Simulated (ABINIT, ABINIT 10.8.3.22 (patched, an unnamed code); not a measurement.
**RbBr (Pm-3m): G0W0 with ABINIT, start to end**

How does a plane-wave GW calculation on RbBr (Pm-3m) run from the first input to the gap?

Main program and level: ABINIT 10.8.3.22 (patched build); LDA and many-body steps on it, plane waves.

## Step 1: Starting point

It takes space group Pm-3m (No. 221, cubic). The conventional cell has a = 4.126 Å, b = 4.126 Å, c = 4.126 Å, α = 90.00°, β = 90.00°, γ = 90.00°. Rb has 8 Br at 3.57 Å nearest. Nearest to Br lie 8 Rb at 3.57 Å. Farther neighbours and most contacts between anions are not listed.

The cell and positions are those that the Materials Project relaxed with its own functionals (PBE, PBE+U or r2SCAN), kept fixed. This is not the form that RbBr usually takes at ambient conditions.

## Step 2: Ground state

This step: ABINIT 10.8.3.22 (patched build); DFT, LDA, plane waves, norm-conserving pseudopotentials.

The ground-state density comes first.

run.abi reads:

```
acell 3*1.0 Angstrom
rprim 
  4.126077300000 0.000000000000 0.000000000000
  0.000000000000 4.126077300000 0.000000000000
  0.000000000000 0.000000000000 4.126077300000
ntypat 2
znucl 37 35
natom 2
typat 1 2
xred 
  0.000000000000 0.000000000000 0.000000000000
  0.500000000000 0.500000000000 0.500000000000
pp_dirpath "pseudos"
pseudos "Rb.upf, Br.upf"
ecut 18
ngkpt 6 6 6
nshiftk 1
shiftk 0 0 0
kptopt 1
chksymbreak 0
nband 13
occopt 1
tolvrs 1e-10
nstep 60
prtwf 0
optforces 0
optstress 0
indata_prefix "in"
outdata_prefix "out"
tmpdata_prefix "tmp"
```

Command:

```console
$ abinit run.abi > log
```

Numbers of over 12 decimals in the logs are rounded to 6 here.

The program printed:

```text
.Version 10.8.3.22 of ABINIT. v10.8.2 released Aug 2026.

 Symmetries : space group Pm -3 m (#221); Bravais cP (primitive cubic)
================================================================================
 Values of the parameters that define the memory need of the present run
     intxc =       0    ionmov =       0      iscf =       7    lmnmax =       6
     lnmax =       6     mgfft =      30  mpssoang =       3    mqgrid =    3001
     natom =       2  nloc_mem =       1    nspden =       1   nspinor =       1
    nsppol =       1      nsym =      48    n1xccc =    2501    ntypat =       2
    occopt =       1   xclevel =       1
-    mband =          13        mffmem =           1         mkmem =          20
       mpw =        1755          nfft =       27000          nkpt =          20
================================================================================
  Rough estimation (10% accuracy) of disk space for files :
================================================================================

--------------------------------------------------------------------------------
------------- Echo of variables that govern the present computation ------------
--------------------------------------------------------------------------------
 -outvars: echo values of preprocessed input variables --------
            acell      1.8897261259E+00  1.8897261259E+00  1.8897261259E+00 Bohr

      chksymbreak           0
             ecut      1.80000000E+01 Hartree
-          fftalg         112

              ixc       -1012
              kpt      0.00000000E+00  0.00000000E+00  0.00000000E+00
                       1.66666667E-01  0.00000000E+00  0.00000000E+00
                       3.33333333E-01  0.00000000E+00  0.00000000E+00
                       5.00000000E-01  0.00000000E+00  0.00000000E+00
                       1.66666667E-01  1.66666667E-01  0.00000000E+00
                       3.33333333E-01  1.66666667E-01  0.00000000E+00
                       5.00000000E-01  1.66666667E-01  0.00000000E+00
                       3.33333333E-01  3.33333333E-01  0.00000000E+00
                       5.00000000E-01  3.33333333E-01  0.00000000E+00
   [... 9 further rows ...]
                       5.00000000E-01  5.00000000E-01  3.33333333E-01
                       5.00000000E-01  5.00000000E-01  5.00000000E-01
         kptrlatt        6    0    0      0    6    0      0    0    6
          kptrlen      4.67829364E+01
P           mkmem          20
            natom           2
            nband          13
            ngfft          30      30      30
             nkpt          20
            nstep          60
             nsym          48
           ntypat           2
              occ      2.000000  2.000000  2.000000  2.000000  2.000000  2.000000
                       2.000000  2.000000  0.000000  0.000000  0.000000  0.000000
                       0.000000
        optforces           0
        optstress           0
            prtwf           0
            rprim      4.1260773000E+00  0.0000000000E+00  0.0000000000E+00
[...]
spgroup         221

           tolvrs      1.00000000E-10

             xred      0.0000000000E+00  0.0000000000E+00  0.0000000000E+00
[...]
znucl       37.00000   35.00000

================================================================================

 chkinp: Checking input parameters for consistency.

================================================================================
== DATASET  1 ==================================================================
-   mpi_nproc: 1, omp_nthreads: -1 (-1 if OMP is not activated)

--- !DatasetInfo
iteration_state: {dtset: 1, }
dimensions: {natom: 2, nkpt: 20, mband: 13, nsppol: 1, nspinor: 1, nspden: 1, mpw: 1755, }
cutoff_energies: {ecut:  18.0, pawecutdg:  -1.0, }
electrons: {nelect:   1.60000000E+01, charge:   0.00000000E+00, occopt:   1.00000000E+00, tsmear:   1.00000000E-02, }

 Real(R)+Recip(G) space primitive vectors, cartesian coordinates (Bohr,Bohr^-1):
 R(1)=  7.7971561  0.0000000  0.0000000  G(1)=  0.1282519  0.0000000  0.0000000
 R(2)=  0.0000000  7.7971561  0.0000000  G(2)=  0.0000000  0.1282519  0.0000000
 R(3)=  0.0000000  0.0000000  7.7971561  G(3)=  0.0000000  0.0000000  0.1282519
 Unit cell volume ucvol=  4.7403312E+02 bohr^3
 Angles (23,13,12)=  9.00000000E+01  9.00000000E+01  9.00000000E+01 degrees

 getcut: wavevector=  0.0000  0.0000  0.0000  ngfft=  30  30  30
         ecut(hartree)=     18.000   => boxcut(ratio)=   2.01458

--- Pseudopotential description ------------------------------------------------
- Rb Generated using ONCVPSP code by D. R. Hamann
- 37.00000   9.00000  180309                  znucl, zion, pspdat
12 -1012 2 -1 2226                            pspcod,pspxc,lmax,lloc,mmax
     nproj     2     2     2
  pspatm : epsatm=   34.43095479
         --- l  ekb(1:nproj) -->
[...]
pspatm: atomic psp has been read  and splines computed

- Br Generated using ONCVPSP code by D. R. Hamann
- 35.00000   7.00000  180309                  znucl, zion, pspdat
12 -1012 2 -1 1084                            pspcod,pspxc,lmax,lloc,mmax
     nproj     2     2     2
  pspatm : epsatm=   10.24179696
         --- l  ekb(1:nproj) -->
[...]
2    2.423121    0.400160
 pspatm: atomic psp has been read  and splines computed

   7.14764028E+02                                ecore*ucvol(ha*bohr**3)
--------------------------------------------------------------------------------

_setup2: Arith. and geom. avg. npw (full set) are    1728.764    1728.734

================================================================================

--- !BeginCycle
iteration_state: {dtset: 1, }
solver: {iscf: 7, nstep: 60, nline: 4, wfoptalg: 0, }
tolerances: {tolvrs: 1.00E-10, }

     iter   Etot(hartree)      deltaE(h)  residm     vres2
 ETOT  1  -43.000826602165    -4.300E+01 4.606E-02 3.148E+01
 ETOT  2  -43.016388675466    -1.556E-02 9.490E-03 6.077E-01
 ETOT  3  -43.016577106660    -1.884E-04 2.394E-03 2.593E-01
 ETOT  4  -43.016624813757    -4.771E-05 1.603E-03 2.471E-03
 ETOT  5  -43.016625107986    -2.942E-07 9.042E-04 1.946E-05
 ETOT  6  -43.016625113833    -5.847E-09 4.504E-04 8.370E-07
 ETOT  7  -43.016625113956    -1.226E-10 6.626E-04 7.684E-09
 ETOT  8  -43.016625113956    -6.040E-13 2.783E-04 1.821E-10
 ETOT  9  -43.016625113957    -3.695E-13 3.627E-04 1.343E-12

 At SCF step    9       vres2   =  1.34E-12 < tolvrs=  1.00E-10 =>converged.

--- !ResultsGS
iteration_state: {dtset: 1, }
comment   : Summary of ground state results
lattice_vectors:
- [  7.7971561,   0.0000000,   0.0000000, ]
- [  0.0000000,   7.7971561,   0.0000000, ]
- [  0.0000000,   0.0000000,   7.7971561, ]
lattice_lengths: [   7.79716,    7.79716,    7.79716, ]
lattice_angles: [ 90.000,  90.000,  90.000, ] # degrees, (23, 13, 12)
lattice_volume:   4.7403312E+02
convergence: {deltae: -3.695E-13, res2:  1.343E-12, residm:  3.627E-04, diffor:  0.000E+00, }
etotal    :  -4.30166251E+01
entropy   :   0.00000000E+00
fermie    :  -2.27857839E-03
cartesian_stress_tensor: null
pressure_GPa: null
xred      :
- [  0.0000E+00,   0.0000E+00,   0.0000E+00, Rb]
- [  5.0000E-01,   5.0000E-01,   5.0000E-01, Br]
cartesian_forces: null
force_length_stats: {min: null, max: null, mean: null, }

 Integrated electronic density in atomic spheres:
 ------------------------------------------------
 Atom  Sphere_radius  Integrated_density
    1        2.00000          6.03464339
    2        2.00000          4.25949508
================================================================================

 ----iterations are completed or convergence reached----

 Mean square residual over all n,k,spin=   52.335E-07; max=  36.265E-05
 reduced coordinates (array xred) for    2 atoms
       0.000000000000      0.000000000000      0.000000000000
       0.500000000000      0.500000000000      0.500000000000
 rms dE/dt=  0.0000E+00; max dE/dt=  0.0000E+00; dE/dt below (all hartree)
    1       0.000000000000      0.000000000000      0.000000000000
    2       0.000000000000      0.000000000000      0.000000000000

 cartesian coordinates (angstrom) at end:
    1      0.000000     0.000000     0.000000
    2      2.063039     2.063039     2.063039
 length scales=  1.889726125908  1.889726125908  1.889726125908 bohr
              =  1.000000000000  1.000000000000  1.000000000000 angstroms
 prteigrs : about to open file out_EIG
 Fermi (or HOMO) energy (hartree) =  -0.00228   Average Vxc (hartree)=  -0.31587
 Eigenvalues (hartree) for nkpt=  20  k points:
 kpt#   1, nband= 13, wtk=  0.00463, kpt=  0.0000  0.0000  0.0000 (reduced coord)
  -0.92222   -0.46889   -0.33326   -0.33326   -0.33326   -0.00811   -0.00811   -0.00811
   0.13270    0.19317    0.19317    0.35873    0.35873
 prteigrs : prtvol=0 or 1, do not print more k-points.

--- !EnergyTerms
iteration_state     : {dtset: 1, }
comment             : Components of total free energy in Hartree
kinetic             :  1.16602169788185E+01
hartree             :  6.12902229057376E+00
xc                  : -1.22222242491297E+01
Ewald energy        : -3.01323072321260E+01
psp_core            :  1.50783564460506E+00
local_psp           : -2.10652172677497E+01
non_local_psp       :  1.10604872105152E+00
total_energy        : -4.30166251139566E+01
total_energy_eV     : -1.17054200097444E+03
band_energy         : -4.98226988850056E+00

== END DATASET(S) ==============================================================
================================================================================

 -outvars: echo values of variables after computation  --------
           etotal     -4.3016625114E+01
            nband          13
             nkpt          20
          spgroup         221
 [... the other variables as echoed above ...]

 Calculation completed.
```

The job ended after 9.1 s (1 MPI rank of Arm Neoverse V2, shared host; peak memory 0.06 GiB).

This step gave:

| Item | Value |
| --- | --- |
| total energy | -1170.5420 eV |
| gap | 3.673 eV |
| k of the valence top | 0.5, 0.5, 0 |
| k of the conduction bottom | 0, 0, 0 |
| least direct gap | 3.832 eV |

The gap is indirect, with the least direct gap 0.16 eV higher.

(Part 1 of 3 ends here.)

[Paths, hosts, dates, memory and timing lines, banners, echoed tables and standing remarks are left out of the program output.]

[Logs are printed without paths, hosts, clocks, repeated set-up lines and the standing remarks that a program may print on its own settings, such as how far it seeks lower states.]

[Runs of the session that timed out or met a known fault of the program may be left out.]

[Hosts, paths, dates, database ids (printed as entryN), source tags and the programs' standing remarks are cut or masked in the printed files.]

[G0W0 gaps are taken among the corrected bands and points alone; a level outside them can change the order at an edge.]

[Where the unnamed code stands beside ABINIT at settings called matched, ABINIT's density can come from a denser mesh and the files from another edition; pairs whose starting gaps differed by over 0.03 eV were left out, so agreement reads better than it is.]
